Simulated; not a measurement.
# Al (Fm-3m, 1 atom in the cell): phonon inputs changed

Aim: a phonon run on Al (Fm-3m, 1 atom in the cell) at the usual settings, then tests of other inputs against it.

Method: DFT LDA, scalar-relativistic, plane waves, norm-conserving pseudopotentials.

Report form: the programs' logs are mostly left out.

## Step 1: The structure

It takes space group Fm-3m (No. 225, cubic). Conventional cell: a = 3.979 Å, b = 3.979 Å, c = 3.979 Å, α = 90.00°, β = 90.00°, γ = 90.00°. Nearest to Al lie 12 Al at 2.81 Å.

## Step 2: The dispersion

The cell comes from relaxations at this level that are not shown. Stability and thermal properties need the whole zone. Linear response on a 4×4×4 q mesh gives force constants as far as a supercell of that size would.

Input file input.yaml:

```yaml
crystal:
  lattice:
    - [0.0, 1.9893351911, 1.9893351911]
    - [1.9893351911, 0.0, 1.9893351911]
    - [1.9893351911, 1.9893351911, 0.0]
  atoms:
    - { symbol: Al, position: [0.0, 0.0, 0.0] }
kpoints:
  mp_grid: { grid: [16, 16, 16] }
hamiltonian:
  xc: lda
  pseudopotentials: { kind: nc }
scf:
  occupations: { method: methfessel_paxton, width: 0.15 }
output:
  eigenvalues: true
phonons:
  method: dfpt
  qmesh: [4, 4, 4]
  temperatures: { t_max: 1000, t_step: 50 }
  qpath:
    path:
      - [[0.0, 0.0, 0.0], [0.5, 0.0, 0.5], [0.625, 0.25, 0.625]]
      - [[0.375, 0.375, 0.75], [0.0, 0.0, 0.0], [0.5, 0.5, 0.5], [0.5, 0.25, 0.75], [0.5, 0.0, 0.5]]
    npoints: 10
```

Launch:

```
$ dft run input.yaml --threads 4 --pin off --max-ram 7168MiB --backend cpu --events-out ev --progress --plain --runs-dir out
```

Run time: 66 s. Hardware: 4 threads of Arm Neoverse N1, shared host; peak memory 1.7 GiB.

Numbers from this step:

```
volume per atom                                         : 15.75 Å³
gap on the k-mesh                                       : 0 eV
sum-rule residual before enforcement                    : 2.70e-5 eV/Å²
lowest frequency on the path                            : 0 cm⁻¹
highest frequency on the path or at a solved wavevector : 337.1 cm⁻¹
mean frequency                                          : 215.9 cm⁻¹
Debye temperature (second moment)                       : 418 K
logarithmic mean frequency                              : 205.5 cm⁻¹
lowest mode on the q mesh (acoustic modes at Γ apart)   : 115.5 cm⁻¹
zero-point energy per atom                              : 40.14 meV
heat capacity at 300 K                                  : 22.69 J/(mol atoms K)
vibrational entropy at 300 K                            : 26.48 J/(mol atoms K)
```

Frequencies (cm⁻¹) solved at each irreducible wavevector; negative means imaginary. Frequencies by wavevector, by row:

```
q in reciprocal lattice units  star  mode 1  mode 2  mode 3
                        0 0 0     1       0       0       0
                     0 0 0.25     8   115.5   115.5   236.5
                     0 0 -0.5     4   144.7   144.7   327.9
                  0 0.25 0.25     6   144.2   144.2   252.2
                  0 0.25 -0.5    24   177.7   226.4   301.3
                 0 0.25 -0.25    12     160   222.9   280.5
                  0 -0.5 -0.5     3   204.6   204.6   337.1
              0.25 -0.5 -0.25     6   223.8   277.3   277.3
```

Symmetry leaves 8 wavevectors to solve. The lowest mode among them, the acoustic zeros apart, lies at q = (0, 0, 0.25) and is real, 115 cm⁻¹.

## Step 3: Test: response accuracy high

The change under test: response accuracy high. The key sets when the response loops end. Against the base run the input also has a 2×2×2 q mesh.

input.yaml, as its differences from that of step 2:

```diff
@@ -18,3 +18,3 @@
   method: dfpt
-  qmesh: [4, 4, 4]
+  qmesh: [2, 2, 2]
   temperatures: { t_max: 1000, t_step: 50 }
@@ -25 +25,2 @@
     npoints: 10
+  response_accuracy: high
```

The job ended after 17 s (4 threads; peak memory 0.65 GiB; 36 s of CPU time).

This step gave:

```yaml
sum_rule_residual_before_enforcement: 2.66e-5 eV/Å²
mean_frequency: 212.3 cm⁻¹
lowest_mode_on_the_q_mesh_acoustic_modes_at_gamma_apart: 144.7 cm⁻¹
```

Frequencies (cm⁻¹) solved at each irreducible wavevector; negative means imaginary. Frequencies by wavevector, by row:

```
q in reciprocal lattice units  star  mode 1  mode 2  mode 3
                        0 0 0     1       0       0       0
                     0 0 -0.5     4   144.7   144.7   327.9
                  0 -0.5 -0.5     3   204.6   204.6   337.1
```

With response accuracy high the modes at the wavevectors that both meshes hold move by less than 0.1 cm⁻¹.

## Step 4: Test: Fermi-Dirac smearing 0.025 eV

The change under test: Fermi-Dirac smearing 0.025 eV. Smearing changes how the states near the Fermi level or the gap screen a displacement. Against the base run the input also has a 2×2×2 q mesh.

input.yaml, as its differences from that of step 3:

```diff
@@ -13,3 +13,3 @@
 scf:
-  occupations: { method: methfessel_paxton, width: 0.15 }
+  occupations: { method: fermi_dirac, width: 0.025 }
 output:
@@ -25,2 +25 @@
     npoints: 10
-  response_accuracy: high
```

Elapsed: 15 s, on 4 threads; peak memory 0.65 GiB.

This step gave:

```
sum-rule residual before enforcement                    : 2.68e-4 eV/Å²
highest frequency on the path or at a solved wavevector : 337.7 cm⁻¹
mean frequency                                          : 212.6 cm⁻¹
lowest mode on the q mesh (acoustic modes at Γ apart)   : 145.0 cm⁻¹
```

Frequencies (cm⁻¹) solved at each irreducible wavevector; negative means imaginary. Frequencies by wavevector, by row:

```
q in reciprocal lattice units  star  mode 1  mode 2  mode 3
                        0 0 0     1       0       0       0
                     0 0 -0.5     4     145     145   327.3
                  0 -0.5 -0.5     3   205.8   205.8   337.7
```

With Fermi-Dirac smearing 0.025 eV the modes at the wavevectors that both meshes hold move by up to 1.2 cm⁻¹.

## Step 5: Test: Gaussian smearing 0.3 eV

The change under test: Gaussian smearing 0.3 eV. Smearing changes how the states near the Fermi level or the gap screen a displacement. Against the base run the input also has a 2×2×2 q mesh.

input.yaml, as its differences from that of step 4:

```diff
@@ -13,3 +13,3 @@
 scf:
-  occupations: { method: fermi_dirac, width: 0.025 }
+  occupations: { method: gaussian, width: 0.3 }
 output:
```

Run time: 16 s. Hardware: 4 threads; peak memory 0.66 GiB.

This step gave:

```yaml
sum_rule_residual_before_enforcement: 1.67e-5 eV/Å²
highest_frequency_on_the_path_or_at_a_solved_wavevector: 330.7 cm⁻¹
mean_frequency: 210.8 cm⁻¹
lowest_mode_on_the_q_mesh_acoustic_modes_at_gamma_apart: 144.4 cm⁻¹
```

Frequencies (cm⁻¹) solved at each irreducible wavevector; negative means imaginary. Frequencies by wavevector, by row:

```
q in reciprocal lattice units  star  mode 1  mode 2  mode 3
                        0 0 0     1       0       0       0
                     0 0 -0.5     4   144.4   144.4   330.7
                  0 -0.5 -0.5     3     202     202     329
```

With Gaussian smearing 0.3 eV the modes at the wavevectors that both meshes hold move by up to 8.1 cm⁻¹.

## Step 6: Test: fixed occupations

The change under test: fixed occupations. Fixed occupations suit insulators. Against the base run the input also has a 2×2×2 q mesh and a cap on SCF iterations.

input.yaml, as its differences from that of step 5:

```diff
@@ -13,3 +13,4 @@
 scf:
-  occupations: { method: gaussian, width: 0.3 }
+  occupations: { method: fixed }
+  max_iter: 70
 output:
```

Run time: 0.07 s. Hardware: 4 threads; peak memory 0.14 GiB.

The input was rejected at the start.

The program's message: “Error: inconsistent input (scf.occupations.method, magnetization): a σ = 0 step fill (method: fixed, or a smearing width below the step floor) cannot realise an odd electron count (3) without a locked …”

The fault put into the input: fixed occupations on a metal.

## Step 7: Outcome

```json
{
 "highest frequency, base (4×4×4)": "337 cm⁻¹",
 "highest frequency, response accuracy high (2×2×2)": "337 cm⁻¹",
 "highest frequency, Fermi-Dirac smearing 0.025 eV (2×2×2)": "338 cm⁻¹",
 "highest frequency, Gaussian smearing 0.3 eV (2×2×2)": "331 cm⁻¹"
}
```

**Reading.** Of the tests that ran, the largest move (8.1 cm⁻¹) comes with Gaussian smearing 0.3 eV. With response accuracy high the modes at the wavevectors that both meshes hold move by less than 0.1 cm⁻¹. With Fermi-Dirac smearing 0.025 eV the modes at the wavevectors that both meshes hold move by up to 1.2 cm⁻¹. With Gaussian smearing 0.3 eV the modes at the wavevectors that both meshes hold move by up to 8.1 cm⁻¹. With fixed occupations the run was refused at the start: fixed occupations on a metal. With no gap, or one that is small against the smearing, the frequencies hang on the k mesh and the smearing, most of all near Kohn anomalies. A phonon run warned that its eigensolver left some bands unconverged in a pass. These are harmonic frequencies at zero temperature: anharmonic shifts, linewidths and thermal expansion are left out.

[Logs are printed without paths, hosts, clocks, repeated set-up lines and the standing remarks that a program may print on its own settings, such as how far it seeks lower states.]

[Hosts, paths, dates, database ids (printed as entryN), source tags and the programs' standing remarks are cut or masked in the printed files.]
